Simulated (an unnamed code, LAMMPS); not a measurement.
# Which site? Al in place of B in glassy B2O3 (90 atoms)

Aim: make Al in place of B at several sites of glassy B2O3 (90 atoms), relax each, and compare their energies.

Calculated with the unnamed code; Kohn-Sham DFT, PBE, PAW (set soft_2), plane waves.

### 1. Starting point

The cell holds 90 atoms: 36 B and 54 O. Cell: a = 10.252 Å, b = 10.252 Å, c = 10.252 Å, α = 90.0°, β = 90.0°, γ = 90.0°. 90 atoms (36 B, 54 O) placed at random at 1.93 g/cm³, melted at 3000 K for 20 ps at fixed volume with the Buckingham and Coulomb pair potential of Guillot and Sator (Geochim. Cosmochim. Acta 71, 1249 (2007)) with the boron terms of Wang et al. (J. Non-Cryst. Solids 498, 294 (2018)). Quenched from 3000 K to 300 K at 50 K/ps and fixed volume, held 10 ps at zero pressure, then minimised at fixed cell.

Limits known from the start: The quench rate of 50 K/ps is orders of magnitude faster than experiment, which tends to freeze in extra defects. The starting topology of bonds comes from the classical model, and needn't be the one that DFT or experiment would give. Only the Γ point is sampled, in a cell whose shortest periodic width is 10 Å.

### 2. Single point at the start

The forces at the start show how far the geometry lies from a minimum of this functional.

input.yaml reads:

```yaml
crystal:
  lattice:
    - [10.25153, 0.0, 0.0]
    - [0.0, 10.25153, 0.0]
    - [0.0, 0.0, 10.25153]
  atoms:
    - { symbol: B, position: [0.26028, 0.89491, 0.62177] }
    - { symbol: B, position: [0.30209, 0.24476, 0.44016] }
    - { symbol: B, position: [0.794, 0.92487, 0.0096] }
    - { symbol: B, position: [0.97024, 0.3761, 0.82566] }
    - { symbol: B, position: [0.86711, 0.71571, 0.46903] }
    - { symbol: B, position: [0.04073, 0.13805, 0.78718] }
    - { symbol: B, position: [0.64673, 0.71218, 0.32166] }
    - { symbol: B, position: [0.01474, 0.59551, 0.22883] }
    - { symbol: B, position: [0.6, 0.93021, 0.19875] }
    - { symbol: B, position: [0.39901, 0.04126, 0.89633] }
    - { symbol: B, position: [0.50317, 0.15628, 0.29905] }
    - { symbol: B, position: [0.23648, 0.0266, 0.09467] }
    - { symbol: B, position: [0.33342, 0.54203, 0.13613] }
    - { symbol: B, position: [0.10795, 0.83585, 0.42915] }
    - { symbol: B, position: [0.39534, 0.43327, 0.74713] }
    - { symbol: B, position: [0.50066, 0.80572, 0.58616] }
    - { symbol: B, position: [0.71305, 0.12407, 0.88238] }
    - { symbol: B, position: [0.69368, 0.26489, 0.44822] }
    - { symbol: B, position: [0.68367, 0.66031, 0.94972] }
    - { symbol: B, position: [0.21722, 0.77235, 0.8547] }
    - { symbol: B, position: [0.60796, 0.28167, 0.69858] }
    - { symbol: B, position: [0.44082, 0.55973, 0.52483] }
    - { symbol: B, position: [0.93425, 0.49673, 0.59806] }
    - { symbol: B, position: [0.51519, 0.49458, 0.29425] }
    - { symbol: B, position: [0.1989, 0.44561, 0.93038] }
    - { symbol: B, position: [0.29475, 0.16768, 0.69767] }
    - { symbol: B, position: [0.11591, 0.4362, 0.40981] }
    - { symbol: B, position: [0.91326, 0.12511, 0.4415] }
    - { symbol: B, position: [0.91447, 0.9622, 0.65842] }
    - { symbol: B, position: [0.01412, 0.76637, 0.02602] }
    - { symbol: B, position: [0.45537, 0.78692, 0.93551] }
    - { symbol: B, position: [0.78615, 0.50765, 0.14786] }
    - { symbol: B, position: [0.73068, 0.78853, 0.72482] }
    - { symbol: B, position: [0.79041, 0.24905, 0.09936] }
    - { symbol: B, position: [0.00925, 0.12472, 0.20187] }
    - { symbol: B, position: [0.26324, 0.78819, 0.2147] }
    - { symbol: O, position: [0.99699, 0.10359, 0.33636] }
    - { symbol: O, position: [0.70766, 0.92935, 0.11524] }
    - { symbol: O, position: [0.31575, 0.08007, 0.99773] }
    - { symbol: O, position: [0.06589, 0.43556, 0.90248] }
    - { symbol: O, position: [0.82455, 0.22877, 0.43598] }
    - { symbol: O, position: [0.76401, 0.37329, 0.14718] }
    - { symbol: O, position: [0.2248, 0.8535, 0.74616] }
    - { symbol: O, position: [0.7517, 0.74367, 0.40246] }
    - { symbol: O, position: [0.9046, 0.03816, 0.54533] }
    - { symbol: O, position: [0.64666, 0.30467, 0.56965] }
    - { symbol: O, position: [0.56054, 0.71272, 0.97743] }
    - { symbol: O, position: [0.98845, 0.01627, 0.75926] }
    - { symbol: O, position: [0.32108, 0.21479, 0.57273] }
    - { symbol: O, position: [0.33767, 0.72681, 0.90044] }
    - { symbol: O, position: [0.74837, 0.58325, 0.04031] }
    - { symbol: O, position: [0.60876, 0.81518, 0.66817] }
    - { symbol: O, position: [0.38396, 0.51792, 0.6406] }
    - { symbol: O, position: [0.03485, 0.44814, 0.51907] }
    - { symbol: O, position: [0.84098, 0.84909, 0.67278] }
    - { symbol: O, position: [0.4388, 0.46985, 0.18486] }
    - { symbol: O, position: [0.24324, 0.48749, 0.05129] }
    - { symbol: O, position: [0.91395, 0.4422, 0.72099] }
    - { symbol: O, position: [0.48526, 0.68844, 0.5169] }
    - { symbol: O, position: [0.2063, 0.33511, 0.40563] }
    - { symbol: O, position: [0.26453, 0.89862, 0.13422] }
    - { symbol: O, position: [0.4605, 0.47747, 0.41853] }
    - { symbol: O, position: [0.73738, 0.7042, 0.83204] }
    - { symbol: O, position: [0.16092, 0.91063, 0.53045] }
    - { symbol: O, position: [0.53276, 0.04497, 0.22655] }
    - { symbol: O, position: [0.66742, 0.18054, 0.76805] }
    - { symbol: O, position: [0.12102, 0.08541, 0.13558] }
    - { symbol: O, position: [0.1962, 0.79931, 0.33251] }
    - { symbol: O, position: [0.32246, 0.67142, 0.17848] }
    - { symbol: O, position: [0.37813, 0.18287, 0.34552] }
    - { symbol: O, position: [0.46378, 0.92209, 0.91466] }
    - { symbol: O, position: [0.7556, 0.99506, 0.89845] }
    - { symbol: O, position: [0.10145, 0.52685, 0.30847] }
    - { symbol: O, position: [0.50988, 0.3593, 0.75368] }
    - { symbol: O, position: [0.90823, 0.8519, 0.01967] }
    - { symbol: O, position: [0.0412, 0.69493, 0.1395] }
    - { symbol: O, position: [0.96178, 0.23968, 0.83296] }
    - { symbol: O, position: [0.16613, 0.16788, 0.7433] }
    - { symbol: O, position: [0.6061, 0.23167, 0.34893] }
    - { symbol: O, position: [0.38687, 0.10448, 0.77625] }
    - { symbol: O, position: [0.57514, 0.8149, 0.26734] }
    - { symbol: O, position: [0.62019, 0.58225, 0.28736] }
    - { symbol: O, position: [0.8691, 0.60664, 0.55159] }
    - { symbol: O, position: [0.90179, 0.18046, 0.13883] }
    - { symbol: O, position: [0.98478, 0.77826, 0.43764] }
    - { symbol: O, position: [0.10223, 0.7549, 0.92313] }
    - { symbol: O, position: [0.29142, 0.41888, 0.8333] }
    - { symbol: O, position: [0.71705, 0.1996, 0.99614] }
    - { symbol: O, position: [0.3925, 0.88872, 0.58869] }
    - { symbol: O, position: [0.88423, 0.55479, 0.23053] }
kpoints:
  mp_grid: { grid: [1, 1, 1] }
hamiltonian:
  xc: pbe
scf:
  occupations: { method: fixed }
output:
  forces: true
```

Run with:

```sh
$ dft run input.yaml --threads 4 --pin off --max-ram 8192MiB --backend cpu --events-out ev --progress --plain --runs-dir out
```

Numbers of over 12 decimals in the logs are rounded to 6 here.

What it wrote:

```text
Engine: dft, x86_64-unknown-linux-gnu
Pseudopotentials: kind: paw
Pseudopotential: B, paw, valence charge 3, recommended cutoff 420 eV (normal), B.paw
Pseudopotential: O, paw, valence charge 6, recommended cutoff 420 eV (normal), O.paw
[... 5 lines on functional and potentials left out ...]
Crystal: 90 atoms, lattice volume = 1077.373 Å³
Basis set: ecut = 420 eV, 21079 PW (Γ), exchange–correlation on 144×144×144 points (8 copies of the dense FFT grid, shifted against one another)
Bands: 306, of which v1, the nominal top of the filled ones, is band 216 counted from 1 (215 counted from 0)
Symmetry: 1 space group operations
Space group: P1 (ITA 1), of the structure as read, at distance tolerance 1.0e-4 Å
k-points: 1
[... 5 lines on functional and potentials left out ...]
Initial density: superposition of atomic densities (neutral atoms: chi_scale 0, normalization atom), corrected by the library's trained network
Initial wavefunctions: pseudopotential atomic-orbital guess
Functional: x = pbe(κ = 0.804, μ = 0.219515), c = pbe(β = 0.066725)
SCF iter   1: F=—  HF=-36320.802906 eV  |F-HF|=—  |Δ(HF+E_count)|=         —  Δρ=4.17e-3  dr2=1.48e-1  ethr=1.77e-3  ⟨swp⟩=6.0  Hψ=978  notcnv=0  defer=86
preconditioner: auto → Resta (q_TF=auto, 2.343 Å⁻¹)  ε∞=3.0  [insulator: Δε(μ)=4.813 eV  Ē_g=16.729 eV  n_scr=250 (ndim 8)  ℏωp=23.5 eV  f_vac=0.197  ε∞_Penn≈3.0]
SCF iter   2: F=—  HF=-36320.804611 eV  |F-HF|=—  |Δ(HF+E_count)|=   1.71e-3  Δρ=1.90e-3  dr2=2.32e-2  ethr=3.42e-5  ⟨swp⟩=3.0  Hψ=470  notcnv=0  defer=88
SCF iter   3: F=—  HF=-36320.812280 eV  |F-HF|=—  |Δ(HF+E_count)|=   7.67e-3  Δρ=7.26e-4  dr2=5.50e-3  ethr=5.37e-6  ⟨swp⟩=3.0  Hψ=386  notcnv=0  defer=62
automatic band count: iteration 3 solves 280 bands in place of 306: the levels show a gap, and the empty bands left out lie too high to hold charge; the band table lists the bands solved (type scf.n_extra_bands for more)
SCF iter   4: F=—  HF=-36320.813126 eV  |F-HF|=—  |Δ(HF+E_count)|=   8.46e-4  Δρ=1.85e-4  dr2=3.83e-4  ethr=1.27e-6  ⟨swp⟩=2.0  Hψ=374  notcnv=0  defer=62
SCF iter   5: F=—  HF=-36320.813189 eV  |F-HF|=—  |Δ(HF+E_count)|=   6.25e-5  Δρ=9.02e-5  dr2=7.36e-5  ethr=8.87e-8  ⟨swp⟩=2.0  Hψ=414  notcnv=0  defer=62
SCF iter   6: F=—  HF=-36320.814625 eV  |F-HF|=—  |Δ(HF+E_count)|=   1.44e-3  Δρ=2.54e-5  dr2=6.31e-6  ethr=1.70e-8  ⟨swp⟩=2.0  Hψ=440  notcnv=0  defer=62
SCF iter   7: F=—  HF=-36320.814627 eV  |F-HF|=—  |Δ(HF+E_count)|=   2.13e-6  Δρ=1.19e-5  dr2=1.27e-6  ethr=1.46e-9  ⟨swp⟩=2.0  Hψ=435  notcnv=0  defer=62
SCF iter   8: F=—  HF=-36320.814627 eV  |F-HF|=—  |Δ(HF+E_count)|=   4.82e-8  Δρ=3.88e-6  dr2=1.43e-7  ethr=2.94e-10  ⟨swp⟩=2.0  Hψ=436  notcnv=0  defer=62
SCF iter   9: F=-36320.814627 eV  HF=-36320.814627 eV  |F-HF|=3.80e-9  |Δ(HF+E_count)|=   3.10e-8  Δρ=9.82e-7  dr2=1.19e-8  ethr=2.31e-11  ⟨swp⟩=4.0  Hψ=789  notcnv=0
SCF 1 converged in 9 iterations: F = -36320.814627 eV  dr2 = 1.19e-8
  greatest PAW one-centre occupation: 0.859 electrons in one spin orbital (limit 2), on the O atom at site 61 (counted from 0), in its partial waves of l = 0
SCF converged after 9 iterations
Free energy (F): -36320.814627 eV
Harris-Foulkes:  -36320.814627 eV  (|F-HF|=3.80e-9)
Internal energy: -36320.814627 eV  (E = F + TS)
E sigma→0 (E₀):  -36320.814627 eV
Fermi energy:    1.160770 eV
--- Per-component energies (eV) ---
  E_band       = -2853.691026
  E_kinetic    = 11177.242391
  E_local      = -31557.320387  (includes V_loc(G=0)·N_el)
  E_nonlocal   = 3012.064499
  E_hartree    = 11470.631526
  E_xc         = -5056.993251
  E_vxc        = -6344.180944  (∫ρ·V_xc dr)
  E_paw        = -11415.399223  (= ΣΔE_a)
  E_vpaw       = -2082.900094  (= ΣTr[D̂ρ^β])
  E_aug_tail   = 0.138296  (compensation charges beyond the density's cutoff)
  E_ewald      = -13951.178478
  E_smearing   = -0.000000  (= −TS)
  E_closure    = -0.000000  (closes the sum)
  Σ components = -36320.814627   (vs F -36320.814627, Δ=0.00e0)
--- Forces (eV/Å), atoms counted from 1 ---
  atom   1  B      0.30732449    -2.46903506    -0.13333100
  atom   2  B     -0.15537843     0.51905330     0.54596697
  atom   3  B     -0.58578351     0.27756007     0.78280972
  atom   4  B      2.65500097    -0.54361363    -1.70433634
  atom   5  B      0.39774116    -1.11257132    -0.61904824
  atom   6  B      0.28085734     0.59963505    -1.77707881
  atom   7  B      0.65346173     0.38504627     0.31736879
  atom   8  B     -1.46856167    -0.51944513    -0.56818856
  atom   9  B      1.49065611     0.04934846     0.45876837
  atom  10  B     -2.11743107    -1.63891256     0.28850593
  atom  11  B      0.39510871    -0.70283190     1.81782901
  atom  12  B     -0.11078369    -1.21265167     0.04341723
  atom  13  B     -0.03795518     0.55451592     0.18327996
  atom  14  B      1.01307668    -1.02464452    -0.00103786
[...]
atom  89  O      0.47792185     0.19878773    -0.19103247
  atom  90  O     -0.15739916    -0.48087396    -0.02252515
  max |Σ_I F_I| component: 3.99e-5 eV/Å
```

The job ended after 3.1 s (4 threads of Intel Xeon 6975P-C (Granite Rapids), shared host; peak memory 1.2 GiB; 11 s of CPU time).

In the SCF lines HF is the Harris–Foulkes energy and dr2 the Hartree energy of the density residual, in eV; the loop may stop once dr2 is under the threshold and the program's other checks hold. Hψ counts applications of the Hamiltonian.

The r.m.s. force at the start is 0.65 eV/Å.

### 3. Relaxation

The atoms are relaxed in the fixed cell, aiming at the force tolerance of the input.

input.yaml reads:

```yaml
crystal:
  lattice:
    - [10.25153, 0.0, 0.0]
    - [0.0, 10.25153, 0.0]
    - [0.0, 0.0, 10.25153]
  atoms:
    [... the 90 atom lines of step 2 ...]
kpoints:
  mp_grid: { grid: [1, 1, 1] }
hamiltonian:
  xc: pbe
scf:
  occupations: { method: fixed }
output:
  forces: true
relax:
  f_tol: 0.05
  max_steps: 120
```

What it wrote:

```text
[...]
Crystal: 90 atoms, lattice volume = 1077.373 Å³
Basis set: ecut = 420 eV, 21079 PW (Γ), exchange–correlation on 144×144×144 points (8 copies of the dense FFT grid, shifted against one another)
Bands: 306, of which v1, the nominal top of the filled ones, is band 216 counted from 1 (215 counted from 0)
Symmetry: 1 space group operations
[...]
k-points: 1
[...]
SCF iter   1: F=—  HF=-36320.802906 eV  |F-HF|=—  |Δ(HF+E_count)|=         —  Δρ=4.17e-3  dr2=1.48e-1  ethr=1.77e-3  ⟨swp⟩=6.0  Hψ=978  notcnv=0  defer=86
[...]
SCF iter   6: F=-36320.814625 eV  HF=-36320.814625 eV  |F-HF|=1.22e-7  |Δ(HF+E_count)|=   2.57e-5  Δρ=2.57e-5  dr2=6.43e-6  ethr=1.45e-8  ⟨swp⟩=4.0  Hψ=788  notcnv=0
SCF 1 converged in 6 iterations: F = -36320.814625 eV  dr2 = 6.43e-6
[...]
relax step   1: F+E_penalty+E_count = -36320.81462472 eV  Δ(F+E_penalty+E_count) = +0.000e0 eV  max|allowed force component| = 2.957e0 eV/Å  Δτ_max = 0.0000 Å  (6 SCF iters, dr2 threshold 6.25e-5 eV, accepted)
[... from here on, the SCF cycles and remarks between the steps are left out ...]
relax step   2: F+E_penalty+E_count = -36324.40370117 eV  Δ(F+E_penalty+E_count) = -3.589e0 eV  max|allowed force component| = 1.164e0 eV/Å  Δτ_max = 0.1942 Å  (6 SCF iters, dr2 threshold 1.00e-4 eV, accepted)
relax step   3: F+E_penalty+E_count = -36325.95382378 eV  Δ(F+E_penalty+E_count) = -1.550e0 eV  max|allowed force component| = 7.798e-1 eV/Å  Δτ_max = 0.1949 Å  (7 SCF iters, dr2 threshold 8.46e-5 eV, accepted)
relax step   4: F+E_penalty+E_count = -36326.87923623 eV  Δ(F+E_penalty+E_count) = -9.254e-1 eV  max|allowed force component| = 4.180e-1 eV/Å  Δτ_max = 0.2000 Å  (7 SCF iters, dr2 threshold 9.42e-5 eV, accepted)
relax step   5: F+E_penalty+E_count = -36327.52009153 eV  Δ(F+E_penalty+E_count) = -6.409e-1 eV  max|allowed force component| = 2.244e-1 eV/Å  Δτ_max = 0.2000 Å  (7 SCF iters, dr2 threshold 5.02e-5 eV, accepted)
relax step   6: F+E_penalty+E_count = -36328.00659387 eV  Δ(F+E_penalty+E_count) = -4.865e-1 eV  max|allowed force component| = 1.978e-1 eV/Å  Δτ_max = 0.2000 Å  (7 SCF iters, dr2 threshold 1.45e-5 eV, accepted)
relax step   7: F+E_penalty+E_count = -36328.28141345 eV  Δ(F+E_penalty+E_count) = -2.748e-1 eV  max|allowed force component| = 2.022e-1 eV/Å  Δτ_max = 0.2000 Å  (7 SCF iters, dr2 threshold 1.13e-5 eV, accepted)
relax step   8: F+E_penalty+E_count = -36328.48081021 eV  Δ(F+E_penalty+E_count) = -1.994e-1 eV  max|allowed force component| = 2.129e-1 eV/Å  Δτ_max = 0.2000 Å  (7 SCF iters, dr2 threshold 3.18e-5 eV, accepted)
relax step   9: F+E_penalty+E_count = -36328.59362107 eV  Δ(F+E_penalty+E_count) = -1.128e-1 eV  max|allowed force component| = 2.198e-1 eV/Å  Δτ_max = 0.1939 Å  (6 SCF iters, dr2 threshold 4.53e-5 eV, accepted)
relax step  10: F+E_penalty+E_count = -36328.59161376 eV  Δ(F+E_penalty+E_count) = +2.007e-3 eV  max|allowed force component| = 5.671e-1 eV/Å  Δτ_max = 0.1954 Å  (6 SCF iters, dr2 threshold 4.83e-5 eV, rejected (line search))
relax step  11: F+E_penalty+E_count = -36328.66499578 eV  Δ(F+E_penalty+E_count) = -7.137e-2 eV  max|allowed force component| = 1.204e-1 eV/Å  Δτ_max = 0.0953 Å  (9 SCF iters, accepted)
relax step  12: F+E_penalty+E_count = -36328.72752191 eV  Δ(F+E_penalty+E_count) = -6.253e-2 eV  max|allowed force component| = 9.892e-2 eV/Å  Δτ_max = 0.1000 Å  (7 SCF iters, dr2 threshold 4.35e-6 eV, accepted)
relax step  13: F+E_penalty+E_count = -36328.80105190 eV  Δ(F+E_penalty+E_count) = -7.353e-2 eV  max|allowed force component| = 1.345e-1 eV/Å  Δτ_max = 0.1454 Å  (7 SCF iters, dr2 threshold 2.94e-6 eV, accepted)
relax step  14: F+E_penalty+E_count = -36328.82354006 eV  Δ(F+E_penalty+E_count) = -2.249e-2 eV  max|allowed force component| = 3.963e-1 eV/Å  Δτ_max = 0.1950 Å  (7 SCF iters, dr2 threshold 1.22e-5 eV, accepted)
relax step  15: F+E_penalty+E_count = -36328.97051479 eV  Δ(F+E_penalty+E_count) = -1.470e-1 eV  max|allowed force component| = 1.600e-1 eV/Å  Δτ_max = 0.2000 Å  (6 SCF iters, dr2 threshold 1.00e-4 eV, accepted)
relax step  16: F+E_penalty+E_count = -36329.11109234 eV  Δ(F+E_penalty+E_count) = -1.406e-1 eV  max|allowed force component| = 1.698e-1 eV/Å  Δτ_max = 0.2000 Å  (7 SCF iters, dr2 threshold 4.17e-6 eV, accepted)
relax step  17: F+E_penalty+E_count = -36329.21706106 eV  Δ(F+E_penalty+E_count) = -1.060e-1 eV  max|allowed force component| = 1.905e-1 eV/Å  Δτ_max = 0.2000 Å  (7 SCF iters, dr2 threshold 4.70e-6 eV, accepted)
relax step  18: F+E_penalty+E_count = -36329.28785515 eV  Δ(F+E_penalty+E_count) = -7.079e-2 eV  max|allowed force component| = 7.575e-2 eV/Å  Δτ_max = 0.2000 Å  (7 SCF iters, dr2 threshold 3.63e-5 eV, accepted)
relax step  19: F+E_penalty+E_count = -36329.32195979 eV  Δ(F+E_penalty+E_count) = -3.410e-2 eV  max|allowed force component| = 7.792e-2 eV/Å  Δτ_max = 0.2000 Å  (10 SCF iters, accepted)
relax step  20: F+E_penalty+E_count = -36329.32218199 eV  Δ(F+E_penalty+E_count) = -2.222e-4 eV  max|allowed force component| = 2.146e-1 eV/Å  Δτ_max = 0.2000 Å  (9 SCF iters, accepted)
relax step  21: F+E_penalty+E_count = -36329.35428223 eV  Δ(F+E_penalty+E_count) = -3.210e-2 eV  max|allowed force component| = 5.657e-2 eV/Å  Δτ_max = 0.2000 Å  (6 SCF iters, dr2 threshold 4.60e-5 eV, accepted)
relax step  22: F+E_penalty+E_count = -36329.37565837 eV  Δ(F+E_penalty+E_count) = -2.138e-2 eV  max|allowed force component| = 5.160e-2 eV/Å  Δτ_max = 0.2000 Å  (9 SCF iters, accepted)
relax step  23: F+E_penalty+E_count = -36329.38871100 eV  Δ(F+E_penalty+E_count) = -1.305e-2 eV  max|allowed force component| = 2.204e-1 eV/Å  Δτ_max = 0.1924 Å  (9 SCF iters, accepted)
relax step  24: F+E_penalty+E_count = -36329.34269132 eV  Δ(F+E_penalty+E_count) = +4.602e-2 eV  max|allowed force component| = 5.416e-1 eV/Å  Δτ_max = 0.1950 Å  (6 SCF iters, dr2 threshold 4.04e-5 eV, rejected (line search))
relax step  25: F+E_penalty+E_count = -36329.41109516 eV  Δ(F+E_penalty+E_count) = -2.238e-2 eV  max|allowed force component| = 9.210e-2 eV/Å  Δτ_max = 0.0975 Å  (8 SCF iters, accepted)
relax step  26: F+E_penalty+E_count = -36329.42515349 eV  Δ(F+E_penalty+E_count) = -1.406e-2 eV  max|allowed force component| = 1.012e-1 eV/Å  Δτ_max = 0.0999 Å  (8 SCF iters, accepted)
relax step  27: F+E_penalty+E_count = -36329.42933935 eV  Δ(F+E_penalty+E_count) = -4.186e-3 eV  max|allowed force component| = 2.737e-1 eV/Å  Δτ_max = 0.1487 Å  (9 SCF iters, accepted)
relax step  28: F+E_penalty+E_count = -36329.46499061 eV  Δ(F+E_penalty+E_count) = -3.565e-2 eV  max|allowed force component| = 1.515e-1 eV/Å  Δτ_max = 0.2000 Å  (6 SCF iters, dr2 threshold 7.49e-5 eV, accepted)
relax step  29: F+E_penalty+E_count = -36329.47473138 eV  Δ(F+E_penalty+E_count) = -9.741e-3 eV  max|allowed force component| = 1.193e-1 eV/Å  Δτ_max = 0.1006 Å  (7 SCF iters, dr2 threshold 7.03e-6 eV, accepted)
relax step  30: F+E_penalty+E_count = -36329.46252308 eV  Δ(F+E_penalty+E_count) = +1.221e-2 eV  max|allowed force component| = 2.611e-1 eV/Å  Δτ_max = 0.1432 Å  (7 SCF iters, dr2 threshold 4.36e-6 eV, rejected (line search))
relax step  31: F+E_penalty+E_count = -36329.47748139 eV  Δ(F+E_penalty+E_count) = -2.750e-3 eV  max|allowed force component| = 4.457e-2 eV/Å  Δτ_max = 0.0451 Å  (8 SCF iters, accepted)
SCF converged after 8 iterations
Free energy (F): -36329.477481 eV
[...]
Internal energy: -36329.477481 eV  (E = F + TS)
E sigma→0 (E₀):  -36329.477481 eV
Fermi energy:    0.646177 eV
[...]
Σ components = -36329.477481   (vs F -36329.477481, Δ=0.00e0)
--- Forces (eV/Å), atoms counted from 1 ---
  atom   1  B     -0.00430593    -0.00711319    -0.02357328
  atom   2  B     -0.00143134    -0.00217396     0.02539653
  atom   3  B      0.01382216     0.00003399    -0.01661793
  atom   4  B      0.01241999    -0.02711894     0.01837765
[...]
atom  90  O     -0.00767862    -0.00524827    -0.00762606
  max |Σ_I F_I| component: 2.14e-5 eV/Å
--- Relaxed structure (31 steps of the walk, 28 accepted, 0 SCFs on fresh bases) ---
  F+E_penalty+E_count = -36329.47748139 eV   max|allowed force component| = 4.457e-2 eV/Å
  atoms:
    - { symbol: B, position: [0.238695, 0.795631, 0.612604] }
    - { symbol: B, position: [0.278306, 0.247911, 0.404596] }
    - { symbol: B, position: [0.789036, 0.905263, 0.091614] }
    - { symbol: B, position: [1.093405, 0.397632, 0.790082] }
[...]
- { symbol: O, position: [0.850152, 0.550175, 0.178936] }
```

Elapsed: 81 s, on 4 threads; peak memory 1.2 GiB.

The relaxation converged after 31 steps, 8.66 eV below its start, with a largest force component of 0.045 eV/Å.

(Part 1 of 3 ends here.)

[Logs are printed without paths, hosts, clocks, repeated set-up lines and the standing remarks that a program may print on its own settings, such as how far it seeks lower states.]

[Hosts, paths, dates, database ids (printed as entryN), source tags and the programs' standing remarks are cut or masked in the printed files.]
